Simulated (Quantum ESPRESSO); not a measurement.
# Grüneisen parameters and expansion of NaI (Fm-3m), part 2 of 8

Which modes of NaI drive its thermal expansion?

What experiment has found for this phase:
- volume expansion coefficient 135 1e-6/K near room temperature (given in “Descriptors for thermal expansion in solids”, 2017, arXiv:1701.03966)

Quantum ESPRESSO 7.5; DFT LDA, scalar-relativistic, plane waves, PseudoDojo norm-conserving pseudopotentials.

So far. Step 2 (A first coarse run): The start is under -1.6 GPa at this level and looks like an insulator or semiconductor on this mesh.

## 3. Finding the static equilibrium

Phonons are second derivatives about a minimum, so cell and atoms are relaxed first, inside the symmetry of the start.

relax.in

```
&control
   calculation = 'vc-relax'
   prefix = 'x'
   outdir = './tmp'
   pseudo_dir = './pseudo'
   tprnfor = .true.
   tstress = .true.
   forc_conv_thr = 2.0d-05
   etot_conv_thr = 1.0d-07
   nstep = 40
/
&system
   ibrav = 0
   nat = 2
   ntyp = 2
   ecutwfc = 88.0
   occupations = 'fixed'
   nbnd = 10
/
&electrons
   conv_thr = 1.0d-11
   mixing_beta = 0.7
   electron_maxstep = 100
/
&ions
/
&cell
   press_conv_thr = 0.1
/
ATOMIC_SPECIES
 Na     22.9898  Na.upf
 I     126.9045  I.upf
CELL_PARAMETERS angstrom
     0.000000000    3.236400000    3.236400000
     3.236400000    0.000000000    3.236400000
     3.236400000    3.236400000    0.000000000
ATOMIC_POSITIONS crystal
 Na     0.000000000   0.000000000   0.000000000
 I      0.500000000   0.500000000   0.500000000
K_POINTS automatic
 6 6 6 0 0 0
```

Command:

```bash
OMP_NUM_THREADS=1 mpirun -n 4 pw.x -nk 4 -in relax.in > relax.out
```

Output:

```text
[banner, memory and clock lines left out]
Program PWSCF v.7.5

     Message from routine setup:
     using ibrav=0 with symmetry is DISCOURAGED, use correct ibrav instead

     G-vector sticks info

     bravais-lattice index     =            0
     lattice parameter (alat)  =       8.6492  a.u.
     unit-cell volume          =     457.5233 (a.u.)^3
     number of atoms/cell      =            2
     number of atomic types    =            2
     number of electrons       =        16.00
     number of Kohn-Sham states=           10
     kinetic-energy cutoff     =      88.0000  Ry
     charge density cutoff     =     352.0000  Ry
     scf convergence threshold =      1.0E-11
     mixing beta               =       0.7000
     number of iterations used =            8  plain     mixing
     energy convergence thresh.=      1.0E-07
     force convergence thresh. =      2.0E-05
     press convergence thresh. =      1.0E-01
     Exchange-correlation= SLA  PW   NOGX NOGC
                           (   1   4   0   0   0   0   0)
     nstep                     =           40

     celldm(1)=   8.649202  celldm(2)=   0.000000  celldm(3)=   0.000000
     celldm(4)=   0.000000  celldm(5)=   0.000000  celldm(6)=   0.000000

     crystal axes: (cart. coord. in units of alat)
               a(1) = (   0.000000   0.707107   0.707107 )
               a(2) = (   0.707107   0.000000   0.707107 )
               a(3) = (   0.707107   0.707107   0.000000 )

     reciprocal axes: (cart. coord. in units 2 pi/alat)
               b(1) = ( -0.707107  0.707107  0.707107 )
               b(2) = (  0.707107 -0.707107  0.707107 )
               b(3) = (  0.707107  0.707107 -0.707107 )

     PseudoPot. # 1 for Na read from file:
     ./pseudo/Na.upf
     Pseudo is Norm-conserving, Zval =  9.0
     Using radial grid of 1968 points,  4 beta functions with:
                l(1) =   0
                l(2) =   0
                l(3) =   1
                l(4) =   1

     PseudoPot. # 2 for I  read from file:
     ./pseudo/I.upf
     Pseudo is Norm-conserving + core correction, Zval =  7.0
     Using radial grid of 1182 points,  6 beta functions with:
                l(1) =   0
                l(2) =   0
                l(3) =   1
                l(4) =   1
                l(5) =   2
                l(6) =   2

     atomic species   valence    mass     pseudopotential
     Na                9.00    22.98980     Na( 1.00)
     I                 7.00   126.90450     I ( 1.00)

     48 Sym. Ops., with inversion, found

   Cartesian axes

     site n.     atom                  positions (alat units)
         1        Na     tau(   1) = (   0.0000000   0.0000000   0.0000000  )
         2        I      tau(   2) = (   0.7071068   0.7071068   0.7071068  )

     number of k points=    16
                       cart. coord. in units 2pi/alat
        k(    1) = (   0.0000000   0.0000000   0.0000000), wk =   0.0092593
        k(    2) = (   0.1178511   0.1178511  -0.1178511), wk =   0.0740741
        k(    3) = (   0.2357023   0.2357023  -0.2357023), wk =   0.0740741
        k(    4) = (  -0.3535534  -0.3535534   0.3535534), wk =   0.0370370
        k(    5) = (   0.2357023   0.0000000  -0.0000000), wk =   0.0555556
        k(    6) = (   0.3535534   0.1178511  -0.1178511), wk =   0.2222222
        k(    7) = (  -0.2357023  -0.4714045   0.4714045), wk =   0.2222222
        k(    8) = (  -0.1178511  -0.3535534   0.3535534), wk =   0.2222222
        k(    9) = (   0.0000000  -0.2357023   0.2357023), wk =   0.1111111
        k(   10) = (   0.4714045   0.0000000  -0.0000000), wk =   0.0555556
        k(   11) = (  -0.1178511  -0.5892557   0.5892557), wk =   0.2222222
        k(   12) = (  -0.0000000  -0.4714045   0.4714045), wk =   0.1111111
        k(   13) = (  -0.7071068   0.0000000   0.0000000), wk =   0.0277778
        k(   14) = (  -0.2357023  -0.4714045   0.7071068), wk =   0.2222222
        k(   15) = (  -0.1178511  -0.3535534   0.5892557), wk =   0.2222222
        k(   16) = (  -0.7071068   0.2357023   0.0000000), wk =   0.1111111

     Dense  grid:    51109 G-vectors     FFT dimensions: (  54,  54,  54)

     Initial potential from superposition of free atoms

     starting charge      15.9944, renormalised to      16.0000
     Starting wfcs are    9 randomized atomic wfcs +    1 random wfcs

     per-process dynamical memory:    39.5 Mb

     Self-consistent Calculation

     iteration #  1     ecut=    88.00 Ry     beta= 0.70
     Davidson diagonalization with overlap
     ethr =  1.00E-02,  avg # of iterations =  4.8

     Threshold (ethr) on eigenvalues was too large:
     Diagonalizing with lowered threshold

     Davidson diagonalization with overlap
     ethr =  1.10E-04,  avg # of iterations =  4.0

     total energy              =    -117.43894253 Ry
     estimated scf accuracy    <       0.01659557 Ry

     iteration #  2     ecut=    88.00 Ry     beta= 0.70
     Davidson diagonalization with overlap
     ethr =  1.04E-04,  avg # of iterations =  3.1

     total energy              =    -117.44259191 Ry
     estimated scf accuracy    <       0.00175865 Ry

     iteration #  3     ecut=    88.00 Ry     beta= 0.70
     Davidson diagonalization with overlap
     ethr =  1.10E-05,  avg # of iterations =  2.0

     total energy              =    -117.44288510 Ry
     estimated scf accuracy    <       0.00006764 Ry

     iteration #  4     ecut=    88.00 Ry     beta= 0.70
     Davidson diagonalization with overlap
     ethr =  4.23E-07,  avg # of iterations =  3.1

     total energy              =    -117.44288881 Ry
     estimated scf accuracy    <       0.00000218 Ry

     iteration #  5     ecut=    88.00 Ry     beta= 0.70
     Davidson diagonalization with overlap
     ethr =  1.36E-08,  avg # of iterations =  2.0

     total energy              =    -117.44288909 Ry
     estimated scf accuracy    <       0.00000017 Ry

     iteration #  6     ecut=    88.00 Ry     beta= 0.70
     Davidson diagonalization with overlap
     ethr =  1.06E-09,  avg # of iterations =  2.1

     total energy              =    -117.44288915 Ry
     estimated scf accuracy    <       0.00000005 Ry

     iteration #  7     ecut=    88.00 Ry     beta= 0.70
     Davidson diagonalization with overlap
     ethr =  3.17E-10,  avg # of iterations =  2.5

     total energy              =    -117.44288915 Ry
     estimated scf accuracy    <          5.1E-09 Ry

     iteration #  8     ecut=    88.00 Ry     beta= 0.70
     Davidson diagonalization with overlap
     ethr =  3.21E-11,  avg # of iterations =  2.6

     total energy              =    -117.44288915 Ry
[...]
celldm(1)=   8.649202  celldm(2)=   0.000000  celldm(3)=   0.000000
     celldm(4)=   0.000000  celldm(5)=   0.000000  celldm(6)=   0.000000

     crystal axes: (cart. coord. in units of alat)
               a(1) = (  -0.000000   0.684151   0.684151 )
               a(2) = (   0.684151  -0.000000   0.684151 )
               a(3) = (   0.684151   0.684151  -0.000000 )

     reciprocal axes: (cart. coord. in units 2 pi/alat)
               b(1) = ( -0.730833  0.730833  0.730833 )
               b(2) = (  0.730833 -0.730833  0.730833 )
               b(3) = (  0.730833  0.730833 -0.730833 )

     PseudoPot. # 1 for Na read from file:
     ./pseudo/Na.upf
     Pseudo is Norm-conserving, Zval =  9.0
     Using radial grid of 1968 points,  4 beta functions with:
                l(1) =   0
                l(2) =   0
                l(3) =   1
                l(4) =   1

     PseudoPot. # 2 for I  read from file:
     ./pseudo/I.upf
     Pseudo is Norm-conserving + core correction, Zval =  7.0
     Using radial grid of 1182 points,  6 beta functions with:
                l(1) =   0
                l(2) =   0
                l(3) =   1
                l(4) =   1
                l(5) =   2
                l(6) =   2

     atomic species   valence    mass     pseudopotential
     Na                9.00    22.98980     Na( 1.00)
     I                 7.00   126.90450     I ( 1.00)

     48 Sym. Ops., with inversion, found

   Cartesian axes

     site n.     atom                  positions (alat units)
         1        Na     tau(   1) = (   0.0000000  -0.0000000  -0.0000000  )
         2        I      tau(   2) = (   0.6841505   0.6841505   0.6841505  )

     number of k points=    16
                       cart. coord. in units 2pi/alat
[...]
k(    9) = (  -0.0000000  -0.2436111   0.2436111), wk =   0.1111111
        k(   10) = (   0.4872222   0.0000000  -0.0000000), wk =   0.0555556
        k(   11) = (  -0.1218055  -0.6090277   0.6090277), wk =   0.2222222
        k(   12) = (  -0.0000000  -0.4872222   0.4872222), wk =   0.1111111
        k(   13) = (  -0.7308333   0.0000000  -0.0000000), wk =   0.0277778
        k(   14) = (  -0.2436111  -0.4872222   0.7308333), wk =   0.2222222
        k(   15) = (  -0.1218055  -0.3654166   0.6090277), wk =   0.2222222
        k(   16) = (  -0.7308333   0.2436111   0.0000000), wk =   0.1111111

     Dense  grid:    45911 G-vectors     FFT dimensions: (  50,  50,  50)

     Initial potential from superposition of free atoms

     starting charge      15.9944, renormalised to      16.0000
     Starting wfcs are    9 randomized atomic wfcs +    1 random wfcs

     per-process dynamical memory:    35.2 Mb

     Self-consistent Calculation

[...]
total energy              =    -117.44529882 Ry
[...]
iteration #  3     ecut=    88.00 Ry     beta= 0.70
     Davidson diagonalization with overlap
     ethr =  7.45E-06,  avg # of iterations =  2.0

     total energy              =    -117.44547836 Ry
     estimated scf accuracy    <       0.00005381 Ry

     iteration #  4     ecut=    88.00 Ry     beta= 0.70
     Davidson diagonalization with overlap
     ethr =  3.36E-07,  avg # of iterations =  2.0

     total energy              =    -117.44548153 Ry
     estimated scf accuracy    <       0.00000160 Ry

     iteration #  5     ecut=    88.00 Ry     beta= 0.70
     Davidson diagonalization with overlap
     ethr =  1.00E-08,  avg # of iterations =  2.0

     total energy              =    -117.44548169 Ry
     estimated scf accuracy    <       0.00000015 Ry

     iteration #  6     ecut=    88.00 Ry     beta= 0.70
     Davidson diagonalization with overlap
     ethr =  9.45E-10,  avg # of iterations =  2.0

     total energy              =    -117.44548174 Ry
     estimated scf accuracy    <       0.00000004 Ry

     iteration #  7     ecut=    88.00 Ry     beta= 0.70
     Davidson diagonalization with overlap
     ethr =  2.72E-10,  avg # of iterations =  2.0

     total energy              =    -117.44548174 Ry
     estimated scf accuracy    <          5.0E-09 Ry

     iteration #  8     ecut=    88.00 Ry     beta= 0.70
     Davidson diagonalization with overlap
     ethr =  3.14E-11,  avg # of iterations =  2.0

     total energy              =    -117.44548175 Ry
     estimated scf accuracy    <          3.3E-11 Ry

     iteration #  9     ecut=    88.00 Ry     beta= 0.70
     Davidson diagonalization with overlap
     ethr =  2.04E-13,  avg # of iterations =  2.9

     total energy              =    -117.44548175 Ry
     estimated scf accuracy    <          1.4E-11 Ry

     iteration # 10     ecut=    88.00 Ry     beta= 0.70
     Davidson diagonalization with overlap
     ethr =  1.00E-13,  avg # of iterations =  2.0

     End of self-consistent calculation

          k = 0.0000 0.0000 0.0000 (  5817 PWs)   bands (ev):

[...]
k = 0.1218 0.1218-0.1218 (  5805 PWs)   bands (ev):

[...]
k = 0.2436 0.2436-0.2436 (  5762 PWs)   bands (ev):

[...]
k =-0.3654-0.3654 0.3654 (  5720 PWs)   bands (ev):

[...]
k = 0.2436 0.0000-0.0000 (  5810 PWs)   bands (ev):

[...]
k = 0.3654 0.1218-0.1218 (  5793 PWs)   bands (ev):

[...]
k =-0.2436-0.4872 0.4872 (  5768 PWs)   bands (ev):

[...]
k =-0.1218-0.3654 0.3654 (  5768 PWs)   bands (ev):

[...]
k =-0.0000-0.2436 0.2436 (  5793 PWs)   bands (ev):

   -47.4582 -19.9703 -19.9673 -19.9659  -8.8021   0.8439   1.7816   2.2271
     7.8506   9.3904

          k = 0.4872 0.0000-0.0000 (  5766 PWs)   bands (ev):

   -47.4582 -19.9712 -19.9679 -19.9679  -8.6464   0.4435   1.6637   1.6637
     7.3629   7.9772

          k =-0.1218-0.6090 0.6090 (  5766 PWs)   bands (ev):

   -47.4581 -19.9722 -19.9691 -19.9681  -8.5412   0.2331   1.1888   1.5934
     7.2833   8.3484

          k =-0.0000-0.4872 0.4872 (  5784 PWs)   bands (ev):

   -47.4581 -19.9717 -19.9707 -19.9673  -8.5308   0.4730   0.6104   1.7551
     7.7927   9.6331

          k =-0.7308 0.0000-0.0000 (  5738 PWs)   bands (ev):

   -47.4581 -19.9727 -19.9686 -19.9686  -8.5152   0.0795   1.4697   1.4697
     6.7114   7.5864

          k =-0.2436-0.4872 0.7308 (  5753 PWs)   bands (ev):

   -47.4581 -19.9721 -19.9688 -19.9672  -8.6017   0.3449   1.2476   1.7429
     8.3309   8.9711

          k =-0.1218-0.3654 0.6090 (  5776 PWs)   bands (ev):

   -47.4581 -19.9723 -19.9696 -19.9677  -8.5308   0.2941   0.9380   1.5749
     8.3929   8.9732

          k =-0.7308 0.2436 0.0000 (  5786 PWs)   bands (ev):

   -47.4581 -19.9716 -19.9696 -19.9689  -8.5055   0.3504   1.0221   1.2834
     7.6982   8.7013

     highest occupied, lowest unoccupied level (ev):     2.3749    5.9861

!    total energy              =    -117.44548175 Ry
     estimated scf accuracy    <          7.6E-14 Ry

     The total energy is the sum of the following terms:
     one-electron contribution =     -75.74999822 Ry
     hartree contribution      =      41.63470429 Ry
     xc contribution           =     -21.36515246 Ry
     ewald contribution        =     -61.96503535 Ry

     convergence has been achieved in  10 iterations

     Forces acting on atoms (cartesian axes, Ry/au):

     atom    1 type  1   force =     0.00000000   -0.00000000   -0.00000000
     atom    2 type  2   force =    -0.00000000    0.00000000   -0.00000000

     Total force =     0.000000     Total SCF correction =     0.000000

     Computing stress (Cartesian axis) and pressure

          total   stress  (Ry/bohr**3)                   (kbar)     P=        0.01
   0.00000006   0.00000000   0.00000000            0.01        0.00        0.00
  -0.00000000   0.00000006   0.00000000           -0.00        0.01        0.00
   0.00000000   0.00000000   0.00000006            0.00        0.00        0.01

     XML data file, charge density, pseudopotentials, collected wavefunctions
```

Wall time 21 s (4 MPI ranks of Intel Xeon 6975P-C (Granite Rapids), shared host).

Step by step:

```csv
step,energy less that of the first step (eV),largest force (eV/Å),volume (Å³)
1,0.0000,0.0000,67.80
2,-0.0054,0.0000,67.24
3,-0.0129,0.0000,66.41
4,-0.0222,0.0000,65.18
5,-0.0317,0.0000,63.36
6,-0.0354,0.0000,61.17
7,-0.0355,0.0000,61.42
8,-0.0355,0.0000,61.41
9,-0.0353,0.0000,61.41
```

```csv
"conventional cell, symmetrised",before,after,change
a (Å),6.473,6.263,-3.2 %
b (Å),6.473,6.263,-3.2 %
c (Å),6.473,6.263,-3.2 %
volume (Å³/atom),33.90,30.70,-9.4 %
```

The relaxed structure:

```xyz
2
Lattice="0.0000 3.1313 3.1313 3.1313 0.0000 3.1313 3.1313 3.1313 0.0000" Properties=species:S:1:pos:R:3 pbc="T T T"
Na    0.0000    0.0000    0.0000
I     3.1313    3.1313    3.1313
```

This step gave:

* volume per atom: 30.70 Å³
* pressure: 0.001 GPa
* gap on the k-mesh: 3.611 eV

After the last step pw.x solved the final cell once more on a basis chosen for it, which moves the energy without moving the atoms.

(Part 2 of 8 ends here.)

[Logs are printed without paths, hosts, clocks, repeated set-up lines and the standing remarks that a program may print on its own settings, such as how far it seeks lower states.]

[Hosts, paths, dates, database ids (printed as entryN), source tags and the programs' standing remarks are cut or masked in the printed files.]

[A step with changed settings may run another functional than the one named; its input shows which.]

[Of the runs on displaced cells, only some may be shown.]
